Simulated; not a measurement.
# A ladder of settings on CmSe2 (P4/nmm) (54 atoms)

One fixed geometry of CmSe2 (P4/nmm) (54 atoms) is solved on a ladder of settings. A setting counts as converged where the r.m.s. difference of forces stays under 1 % of the r.m.s. force.

Program: an electronic-structure code. Level of theory: Kohn-Sham DFT, PBE, PAW (set soft_2), plane waves. Results are calculated unless marked as measured.

In doubt: an open 5f shell, unless half filled, can sit in one of many states, so energies may not be the lowest and differences between runs may mislead.

### 1. The starting structure

The cell holds 54 atoms: 18 Cm and 36 Se. Its edges and angles: a = 12.288 Å, b = 12.288 Å, c = 8.369 Å, α = 90.0°, β = 90.0°, γ = 90.0°. It derives from CmSe2 (P4/nmm), repeated 3×3×1. CmSe2, space group P4/nmm, structure from the Crystallography Open Database, 3 x 3 x 1 conventional cells; every coordinate displaced by a Gaussian of 0.04 Å.

What the set-up can't give: No spin–orbit coupling is included, so levels derived from the heavy atoms are approximate.

### 2. Plane-wave single point

The first run fixes the reference, at a cutoff of 420 eV.

input.yaml

```yaml
crystal:
  lattice:
    - [12.288, 0.0, 0.0]
    - [0.0, 12.288, 0.0]
    - [0.0, 0.0, 8.369]
  atoms:
    - { symbol: Cm, position: [0.16323, 0.00025, 0.27525], spin: -7.0 }
    - { symbol: Cm, position: [0.99995, 0.17153, 0.72763], spin: -7.0 }
    - { symbol: Se, position: [0.00351, 0.9993, 0.99534] }
    - { symbol: Se, position: [0.16688, 0.16502, 0.99412] }
    - { symbol: Se, position: [0.16797, 0.00475, 0.63047] }
    - { symbol: Se, position: [0.00495, 0.16457, 0.37456] }
    - { symbol: Cm, position: [0.16614, 0.33432, 0.28198], spin: -7.0 }
    - { symbol: Cm, position: [0.99752, 0.50161, 0.72863], spin: -7.0 }
    - { symbol: Se, position: [0.0015, 0.33493, 0.99984] }
    - { symbol: Se, position: [0.16941, 0.5016, 0.99378] }
    - { symbol: Se, position: [0.1625, 0.33601, 0.63209] }
    - { symbol: Se, position: [0.99863, 0.49921, 0.36787] }
    - { symbol: Cm, position: [0.17085, 0.67119, 0.27267], spin: -7.0 }
    - { symbol: Cm, position: [0.00096, 0.83101, 0.73081], spin: -7.0 }
    - { symbol: Se, position: [0.0021, 0.6706, 0.99511] }
    - { symbol: Se, position: [0.16305, 0.82868, 0.00135] }
    - { symbol: Se, position: [0.16451, 0.66576, 0.63002] }
    - { symbol: Se, position: [0.00144, 0.84134, 0.37533] }
    - { symbol: Cm, position: [0.50217, 0.99755, 0.27099], spin: -7.0 }
    - { symbol: Cm, position: [0.33066, 0.16621, 0.72473], spin: -7.0 }
    - { symbol: Se, position: [0.33663, 0.0029, 0.99847] }
    - { symbol: Se, position: [0.49753, 0.17204, 0.99602] }
    - { symbol: Se, position: [0.49923, 0.99698, 0.62243] }
    - { symbol: Se, position: [0.32838, 0.16608, 0.37586] }
    - { symbol: Cm, position: [0.49714, 0.33353, 0.27419], spin: -7.0 }
    - { symbol: Cm, position: [0.33361, 0.4999, 0.73074], spin: -7.0 }
    - { symbol: Se, position: [0.33315, 0.33325, 0.99071] }
    - { symbol: Se, position: [0.49328, 0.50008, 0.00198] }
    - { symbol: Se, position: [0.50109, 0.32972, 0.62915] }
    - { symbol: Se, position: [0.33552, 0.50005, 0.37492] }
    - { symbol: Cm, position: [0.50344, 0.66506, 0.27028], spin: -7.0 }
    - { symbol: Cm, position: [0.327, 0.83583, 0.73281], spin: -7.0 }
    - { symbol: Se, position: [0.33789, 0.66599, 0.99136] }
    - { symbol: Se, position: [0.5034, 0.83223, 0.00302] }
    - { symbol: Se, position: [0.50497, 0.66637, 0.62628] }
    - { symbol: Se, position: [0.33455, 0.8366, 0.3716] }
    - { symbol: Cm, position: [0.82977, 0.99725, 0.25936], spin: -7.0 }
    - { symbol: Cm, position: [0.66784, 0.16968, 0.73818], spin: -7.0 }
    - { symbol: Se, position: [0.66922, 0.00075, 0.0022] }
    - { symbol: Se, position: [0.83346, 0.16358, 0.99092] }
    - { symbol: Se, position: [0.82882, 0.99982, 0.62855] }
    - { symbol: Se, position: [0.66616, 0.16704, 0.36498] }
    - { symbol: Cm, position: [0.83002, 0.33252, 0.26551], spin: -7.0 }
    - { symbol: Cm, position: [0.66874, 0.49914, 0.72876], spin: -7.0 }
    - { symbol: Se, position: [0.66703, 0.33679, 0.99924] }
    - { symbol: Se, position: [0.83381, 0.49715, 0.00193] }
    - { symbol: Se, position: [0.83002, 0.33578, 0.63246] }
    - { symbol: Se, position: [0.66089, 0.50135, 0.37408] }
    - { symbol: Cm, position: [0.83737, 0.66085, 0.26724], spin: -7.0 }
    - { symbol: Cm, position: [0.66601, 0.83247, 0.72849], spin: -7.0 }
    - { symbol: Se, position: [0.66842, 0.66606, 0.9957] }
    - { symbol: Se, position: [0.83372, 0.83373, 0.00236] }
    - { symbol: Se, position: [0.83773, 0.66803, 0.63559] }
    - { symbol: Se, position: [0.66604, 0.83286, 0.37577] }
magnetization:
  spin_polarized: true
kpoints:
  mp_grid: { grid: [1, 1, 2] }
hamiltonian:
  xc: pbe
scf:
  occupations: { method: fermi_dirac, width: 0.05 }
  lower_state_search: "off"
output:
  forces: true
  stress: true
  populations: true
  dos:
    method: { smearing: { sigma: 0.1 } }
    de: 0.1
    projected: { site_lists: { Cm: [Cm], Se: [Se] } }
  eigenvalues: true
  write_density: true
  write_potential: true
  volumetric_format: npy
```

Launch:

```bash
> dft run input.yaml --threads 6 --pin off --max-ram 102400MiB --backend cuda --events-out ev --progress --plain --runs-dir out
```

Numbers of over 12 decimals in the logs are rounded to 6 here.

Log:

```text
Cm: projections on atomic orbitals take those of the free atom [Xe 4f14 5d10] 5f7 6s2 6p6 6d1 7s2, of charge +0.00 (hamiltonian.pseudopotentials.projection_atoms); the dataset's partial waves leave at most 1.5e-4 of an orbital's norm unspanned inside its sphere
Engine: dft, x86_64-unknown-linux-gnu
Pseudopotentials: kind: paw
Pseudopotential: Cm, paw, valence charge 18, recommended cutoff 420 eV (normal), Cm.paw
Pseudopotential: Se, paw, valence charge 16, recommended cutoff 420 eV (normal), Se.paw
Functional definition: PBE
  parameter kappa = 0.804
  parameter beta = 0.066725
  exchange = pbe_x(kappa = kappa, mu = beta*pi^2/3)
  correlation = pbe_c(beta = beta)
device memory: the entry about to start is reckoned to put 18.1 GiB on a device that reports 68.5 GiB free
GPU FFT provider: cuFFT
GPU libraries: cuBLAS 13.8.2, cuFFT 12.4.0, cuSOLVER 12.3.4
Crystal: 54 atoms, lattice volume = 1263.677 Å³
Basis set: ecut = 420 eV, 24659 PW (Γ), exchange–correlation on 180×180×120 points (8 copies of the dense FFT grid, shifted against one another)
Bands: 616, of which v1, the nominal top of the filled ones, is band 450 counted from 1 (449 counted from 0)
Symmetry: 1 space group operations
Space group: P1 (ITA 1), of the structure as read, at distance tolerance 1.1e-4 Å
Magnetic group: BNS 1.1 (UNI 1), of the structure as read, at distance tolerance 1.1e-4 Å
k-points: 2
Non-local potential: Cm, projectors of the file, l = 0: 3, l = 1: 2, l = 2: 2, l = 3: 3
Non-local potential: Se, projectors of the file, l = 0: 2, l = 1: 2, l = 2: 3, l = 3: 1
PAW form: soft (Blöchl's): semilocal exchange-correlation on the pseudo side does not see the compensation charge
PAW one-centre angular grid: Cm, 590 points (default); XC on 64 Gauss nodes
PAW one-centre angular grid: Se, 590 points (default); XC on 64 Gauss nodes
Initial density: superposition of atomic densities (chi_scale 0.1, normalization cell, long waves kept (reshape's long-wave potential 0.34 eV rms))
Starting moments: Σ|m| = 126 μB on 18 of 54 sites
Initial wavefunctions: pseudopotential atomic-orbital guess
GPU buffer pool allocated for 486000 grid points (all kernels)
GPU transforms: local potential and band sums: pruned to the plane-wave sphere, on 81×81×60
Functional: x = pbe(κ = 0.804, μ = 0.219515), c = pbe(β = 0.066725)
SCF iter   1: F=—  HF=-488772.118990 eV  |F-HF|=—  |Δ(HF+E_count)|=         —  Δρ=4.52e-1 (↑4.52e-1 ↓1.48e-1)  dr2=7.18e3  dr2_m=3.24e2  M=-17.795 μB ∫|m|=17.940 μB  β_m=0.03  ethr=3.10e-3  ⟨swp⟩=5.0  Hψ=7529  notcnv=0  defer=77
Mixer restart at iter 1: flushing history
preconditioner: auto → Kerker (q_TF=auto, 2.578 Å⁻¹)  [metal: Δε(μ)=0.030 eV  Ē_g=11.565 eV  σ=0.050 eV  W_gap=0.15  n_scr=358 (ndim 8)  ℏωp=23.5 eV  f_vac=0.000  D(μ)=43.65/eV (n_scr^D=322)]
spin=Collinear: Kerker preconditioning applied to the charge; magnetization (m = ρ↑ − ρ↓) channel mixes plain (no charge-response kernel on spin).
SCF iter   2: F=—  HF=-488671.618088 eV  |F-HF|=—  |Δ(HF+E_count)|=    1.01e2  Δρ=3.88e-1 (↑3.88e-1 ↓1.38e-1)  dr2=5.79e3  dr2_m=2.22e2  M=-28.576 μB ∫|m|=28.716 μB  β_m=0.03  ethr=3.10e-3  ⟨swp⟩=2.0  Hψ=3644  notcnv=0  defer=412
Mixer restart at iter 2: flushing history
SCF iter   3: F=—  HF=-488591.544995 eV  |F-HF|=—  |Δ(HF+E_count)|=    8.01e1  Δρ=2.62e-1 (↑2.62e-1 ↓1.27e-1)  dr2=3.50e3  dr2_m=7.67e1  M=-52.602 μB ∫|m|=52.739 μB  β_m=0.04  ethr=3.10e-3  ⟨swp⟩=2.0  Hψ=3553  notcnv=0  defer=412
Mixer restart at iter 3: flushing history
SCF iter   4: F=—  HF=-488537.581301 eV  |F-HF|=—  |Δ(HF+E_count)|=    5.40e1  Δρ=1.37e-1 (↑1.37e-1 ↓1.15e-1)  dr2=1.65e3  dr2_m=1.63e1  M=-78.276 μB ∫|m|=78.340 μB  β_m=0.06  ethr=3.10e-3  ⟨swp⟩=2.0  Hψ=3331  notcnv=0  defer=412
Mixer restart at iter 4: flushing history
SCF iter   5: F=—  HF=-488500.105482 eV  |F-HF|=—  |Δ(HF+E_count)|=    3.75e1  Δρ=1.05e-1 (↑6.47e-2 ↓1.05e-1)  dr2=7.02e2  dr2_m=3.31e1  M=-98.087 μB ∫|m|=98.360 μB  β_m=0.10  ethr=3.10e-3  ⟨swp⟩=2.0  Hψ=3294  notcnv=0  defer=412
Mixer restart at iter 5: flushing history
[...]
spin-set hold released at iteration 14 (site moments contracting): the magnetisation degrees of freedom join the quasi-Newton model from the next iteration; the mixer history was flushed
[...]
SCF iter  18: F=—  HF=-488462.472625 eV  |F-HF|=—  |Δ(HF+E_count)|=   2.15e-2  Δρ=4.63e-4 (↑4.63e-4 ↓3.31e-4)  dr2=1.97e-2  dr2_m=2.93e-4  M=-121.126 μB ∫|m|=127.936 μB  β_m=0.90  ethr=2.09e-5  ⟨swp⟩=2.0  Hψ=2671  notcnv=0  defer=379
SCF iter  19: F=—  HF=-488462.471928 eV  |F-HF|=—  |Δ(HF+E_count)|=   6.97e-4  Δρ=2.28e-4 (↑2.17e-4 ↓2.28e-4)  dr2=5.25e-3  dr2_m=5.33e-5  M=-121.056 μB ∫|m|=127.983 μB  β_m=0.82  ethr=2.19e-6  ⟨swp⟩=3.5  Hψ=4619  notcnv=0  defer=379
SCF iter  20: F=—  HF=-488462.470398 eV  |F-HF|=—  |Δ(HF+E_count)|=   1.53e-3  Δρ=1.14e-4 (↑1.14e-4 ↓1.02e-4)  dr2=7.15e-4  dr2_m=4.69e-6  M=-121.022 μB ∫|m|=128.020 μB  β_m=0.77  ethr=5.83e-7  ⟨swp⟩=2.0  Hψ=4209  notcnv=0  defer=379
SCF iter  21: F=—  HF=-488462.469977 eV  |F-HF|=—  |Δ(HF+E_count)|=   4.21e-4  Δρ=2.99e-5 (↑2.99e-5 ↓2.78e-5)  dr2=7.01e-5  dr2_m=4.52e-7  M=-121.012 μB ∫|m|=128.019 μB  β_m=0.89  ethr=7.94e-8  ⟨swp⟩=2.0  Hψ=3684  notcnv=0  defer=379
SCF iter  22: F=—  HF=-488462.472546 eV  |F-HF|=—  |Δ(HF+E_count)|=   2.57e-3  Δρ=1.45e-5 (↑1.29e-5 ↓1.45e-5)  dr2=1.57e-5  dr2_m=2.17e-7  M=-121.012 μB ∫|m|=128.018 μB  β_m=0.84  ethr=7.79e-9  ⟨swp⟩=2.0  Hψ=3743  notcnv=0  defer=379
SCF iter  23: F=—  HF=-488462.472547 eV  |F-HF|=—  |Δ(HF+E_count)|=   1.20e-6  Δρ=7.73e-6 (↑7.73e-6 ↓6.68e-6)  dr2=4.59e-6  dr2_m=3.01e-8  M=-121.012 μB ∫|m|=128.019 μB  β_m=0.84  ethr=1.74e-9  ⟨swp⟩=2.0  Hψ=3874  notcnv=0  defer=379
SCF iter  24: F=—  HF=-488462.472548 eV  |F-HF|=—  |Δ(HF+E_count)|=   7.42e-7  Δρ=2.91e-6 (↑2.79e-6 ↓2.91e-6)  dr2=1.37e-6  dr2_m=5.34e-9  M=-121.012 μB ∫|m|=128.019 μB  β_m=0.92  ethr=5.10e-10  ⟨swp⟩=2.0  Hψ=3457  notcnv=0  defer=379
SCF iter  25: F=—  HF=-488462.472548 eV  |F-HF|=—  |Δ(HF+E_count)|=   1.90e-8  Δρ=1.94e-6 (↑1.81e-6 ↓1.94e-6)  dr2=5.19e-7  dr2_m=2.01e-9  M=-121.012 μB ∫|m|=128.019 μB  β_m=0.76  ethr=1.53e-10  ⟨swp⟩=2.0  Hψ=3646  notcnv=0  defer=379
SCF iter  26: F=—  HF=-488462.472548 eV  |F-HF|=—  |Δ(HF+E_count)|=   8.85e-8  Δρ=1.04e-6 (↑1.04e-6 ↓7.83e-7)  dr2=1.90e-7  dr2_m=1.55e-9  M=-121.012 μB ∫|m|=128.018 μB  β_m=0.88  ethr=5.76e-11  ⟨swp⟩=2.0  Hψ=3738  notcnv=0  defer=379
SCF iter  27: F=-488462.472548 eV  HF=-488462.472548 eV  |F-HF|=5.49e-8  |Δ(HF+E_count)|=   1.86e-8  Δρ=5.94e-7 (↑5.94e-7 ↓5.89e-7)  dr2=6.41e-8  dr2_m=1.57e-10  M=-121.012 μB ∫|m|=128.018 μB  ethr=1.11e-11  ⟨swp⟩=12.8  Hψ=16526  notcnv=0
SCF 1 converged in 27 iterations: F = -488462.472548 eV  dr2 = 6.41e-8
  greatest PAW one-centre occupation: 1.000 electrons in one spin orbital (limit 2), on the Se atom at site 14 (counted from 0), in its partial waves of l = 2
SCF converged after 27 iterations
Magnetization: -121.0122 μB (389.4939 up, 510.5061 down)
Absolute magnetization: 127.8539 μB (∫|ρ↑−ρ↓|, with the PAW one-centre terms)
Spin contamination: 3.3952 ħ² per cell (⟨S²⟩ above its minimum at these occupations)
Per-site moments (μB) at R_I (Å): [(-6.629519, 1.200293), (-6.637114, 1.217675), (0.133015, 1.179556), (0.131388, 1.179556), (0.024577, 1.206531), [...]
Free energy (F): -488462.472548 eV
Harris-Foulkes:  -488462.472548 eV  (|F-HF|=5.49e-8)
Internal energy: -488462.348056 eV  (E = F + TS)
E sigma→0 (E₀):  -488462.410302 eV
Entropy (-TS):   -0.124492 eV (-2.305 meV/atom)
Fermi energy:    12.905267 eV
--- Per-component energies (eV) ---
  E_band       = -11274.097064
  E_kinetic    = 10723.192957
  E_local      = -109261.120874  (includes V_loc(G=0)·N_el)
  E_nonlocal   = -7320.249248
  E_hartree    = 51192.774129
  E_xc         = -6947.033354
  E_vxc        = -7032.334279  (∫ρ·V_xc dr)
  E_paw        = -319147.499967  (= ΣΔE_a)
  E_vpaw       = -769.125590  (= ΣTr[D̂ρ^β])
  E_aug_tail   = -0.021749  (compensation charges beyond the density's cutoff)
  E_ewald      = -107702.389949
  E_smearing   = -0.124492  (= −TS)
  E_closure    = 0.000000  (closes the sum)
  Σ components = -488462.472548   (vs F -488462.472548, Δ=0.00e0)
--- Forces (eV/Å), atoms counted from 1 ---
  atom   1  Cm     0.35064462     0.04886664    -0.29262938
  atom   2  Cm    -0.17040474    -0.32293170     0.01208078
  atom   3  Se    -0.23065368     0.05015016     0.09699286
  atom   4  Se     0.07304362     0.19248561     0.27050090
  atom   5  Se    -0.17355089    -0.33905979     0.19566336
  atom   6  Se    -0.48428647     0.21971251    -0.40399533
  atom   7  Cm     0.01598405    -0.05487534    -0.54442282
  atom   8  Cm     0.10119172    -0.05664273     0.07178407
  atom   9  Se    -0.02608524    -0.13025000     0.06171155
  atom  10  Se    -0.03568688    -0.02112168     0.35290799
  atom  11  Se     0.19261950     0.01900234     0.12434185
  atom  12  Se     0.09090768     0.07142879    -0.05528894
  atom  13  Cm    -0.10909733    -0.24497274    -0.03651448
  atom  14  Cm    -0.19558126     0.47136575    -0.21078606
[...]
atom  53  Se    -0.23936223    -0.10463431    -0.23960987
  atom  54  Se     0.17282299    -0.11437313    -0.47821447
  max |Σ_I F_I| component: 2.01e-5 eV/Å
--- Stress (GPa, compression-positive) ---
        1.962237       0.002590       0.076538
        0.002590       2.056480      -0.017597
        0.076538      -0.017597       2.250437
  P = ⅓ Tr σ = 2.0897 GPa (20.897 kbar)
--- Band table (eV) ---
  k-point 0 ↑: bands = ["-35.2507", "-35.2498", "-35.2190", "-35.2185", [... 600 levels ...], "19.3548", "19.3962", "19.4376", "19.4754", "19.5073", "19.5624", "19.6186", "19.6303", "19.6664", "19.6852", "19.7112", "19.7363"]
[...]
--- Löwdin populations: 54 sites ---
  site symbol       q [e]    m [muB]
     0     Cm     17.7652    -6.9406
     1     Cm     17.7679    -6.9307
     2     Se     15.9656     0.1699
[...]
53     Se     16.1854     0.0475
  spilling = 0.001584 (of n_electrons = 900.000000)
```

The job ended after 8.8 s (1 × NVIDIA H100 80GB HBM3 with 6 threads of AMD EPYC 7R13 (Zen 3), shared host; peak memory 1.7 GiB; 21 s of CPU time).

That memory is the host's; the program planned up to 18.1 GiB on the GPU.

The run gave:

```
free energy                             : -488462.4725 eV
free energy per atom                    : -9045.6013 eV/atom
SCF cycles                              : 27
pressure                                : 2.09 GPa
r.m.s. force component                  : 0.2473 eV/Å
longest force                           : 0.8167 eV/Å
Fermi energy                            : 12.91 eV
levels partly filled by over 2 per cent : 11
total moment                            : -121 μB
absolute moment                         : 127.9 μB
spilling of the projection              : 0.001584
```

The r.m.s. force component of 0.25 eV/Å and the pressure of 2.1 GPa set the scale for the differences below.

### 3. Γ point alone

Γ alone is the cheapest sampling; it is sound only if the cell is large enough.

input.yaml, the sections that differ from step 2:

```yaml
kpoints:
  mp_grid: { grid: [1, 1, 1] }
output:
  forces: true
  stress: true
  populations: true
  dos:
    method: { smearing: { sigma: 0.15 } }
    de: 0.1
    projected: { site_lists: { Cm: [Cm], Se: [Se] } }
  eigenvalues: true
# crystal, magnetization, hamiltonian, scf: as in step 2
```

Log:

```text
[...]
GPU FFT provider: cuFFT
GPU libraries: cuBLAS 13.8.2, cuFFT 12.4.0, cuSOLVER 12.3.4
Crystal: 54 atoms, lattice volume = 1263.677 Å³
Basis set: ecut = 420 eV, 24659 PW (Γ), exchange–correlation on 180×180×120 points (8 copies of the dense FFT grid, shifted against one another)
Bands: 616, of which v1, the nominal top of the filled ones, is band 450 counted from 1 (449 counted from 0)
Symmetry: 1 space group operations
[...]
k-points: 1
[...]
Starting moments: Σ|m| = 126 μB on 18 of 54 sites
[...]
GPU buffer pool allocated for 486000 grid points (all kernels)
[...]
SCF iter   1: F=—  HF=-488773.443871 eV  |F-HF|=—  |Δ(HF+E_count)|=         —  Δρ=4.51e-1 (↑4.51e-1 ↓1.48e-1)  dr2=7.19e3  dr2_m=3.22e2  M=-19.344 μB ∫|m|=19.946 μB  β_m=0.03  ethr=3.10e-3  ⟨swp⟩=5.0  Hψ=3615  notcnv=0  defer=35
[...]
SCF iter  26: F=-488462.350755 eV  HF=-488462.350755 eV  |F-HF|=4.04e-8  |Δ(HF+E_count)|=   2.43e-8  Δρ=3.42e-7 (↑3.42e-7 ↓3.23e-7)  dr2=4.77e-8  dr2_m=5.83e-11  M=-123.896 μB ∫|m|=126.772 μB  ethr=1.11e-11  ⟨swp⟩=10.0  Hψ=5564  notcnv=0
SCF 1 converged in 26 iterations: F = -488462.350755 eV  dr2 = 4.77e-8
[...]
SCF converged after 26 iterations
Magnetization: -123.8961 μB (388.0519 up, 511.9481 down)
Absolute magnetization: 126.7066 μB (∫|ρ↑−ρ↓|, with the PAW one-centre terms)
[...]
Per-site moments (μB) at R_I (Å): [(-6.653175, 1.200293), (-6.661835, 1.217675), (0.039384, 1.179556), (0.054844, 1.179556), (-0.00428506, 1.206531), [...]
Free energy (F): -488462.350755 eV
[...]
Internal energy: -488462.225594 eV  (E = F + TS)
E sigma→0 (E₀):  -488462.288174 eV
Entropy (-TS):   -0.125161 eV (-2.318 meV/atom)
Fermi energy:    12.758865 eV
[...]
--- Forces (eV/Å), atoms counted from 1 ---
  atom   1  Cm     0.35718141     0.03275696    -0.46393951
  atom   2  Cm    -0.19174012    -0.30529526     0.17644680
  atom   3  Se    -0.33891984     0.00605661     0.10250929
  atom   4  Se     0.07787550     0.17407705     0.27806927
  atom   5  Se    -0.13837204    -0.36052907     0.20199973
  atom   6  Se    -0.47683839     0.21651647    -0.42181699
  atom   7  Cm     0.01670132    -0.06897555    -0.75037203
  atom   8  Cm     0.10009599    -0.04969015     0.23348292
  atom   9  Se    -0.02968033    -0.16308009     0.08913588
  atom  10  Se     0.04143981    -0.01988223     0.37420533
  atom  11  Se     0.19429810     0.01947492     0.13523545
  atom  12  Se     0.09122244     0.08171371    -0.07457301
  atom  13  Cm    -0.08919399    -0.24270074    -0.23375669
  atom  14  Cm    -0.19969206     0.46591694    -0.05015177
[...]
atom  53  Se    -0.21305364    -0.11499241    -0.22498596
  atom  54  Se     0.16708589    -0.12002566    -0.48036441
  max |Σ_I F_I| component: 3.01e-6 eV/Å
--- Stress (GPa, compression-positive) ---
        1.767741      -0.007050       0.044681
       -0.007050       1.833281       0.006769
        0.044681       0.006769       2.527464
  P = ⅓ Tr σ = 2.0428 GPa (20.428 kbar)
--- Band table (eV) ---
[...]
--- Löwdin populations: 54 sites ---
  site symbol       q [e]    m [muB]
     0     Cm     17.7557    -6.9613
     1     Cm     17.7556    -6.9525
     2     Se     15.9497     0.0513
[...]
53     Se     16.2051     0.0077
  spilling = 0.001606 (of n_electrons = 900.000000)
```

Wall time 8.6 s (1 × NVIDIA H100 80GB HBM3 with 6 threads); peak memory 1.3 GiB; 8.8 s of CPU time.

That memory is the host's; the program planned up to 7.7 GiB on the GPU.

Forces differ from the reference by 67 meV/Å r.m.s., 27 % of their size, far over a tolerance of 1 %; the energy by +2.3 meV/atom and the pressure by -0.047 GPa. The setting is coarser than the default on purpose.

[end of part 1 of 5]

[Logs are printed without paths, hosts, clocks, repeated set-up lines and the standing remarks that a program may print on its own settings, such as how far it seeks lower states.]

[Hosts, paths, dates, database ids (printed as entryN), source tags and the programs' standing remarks are cut or masked in the printed files.]
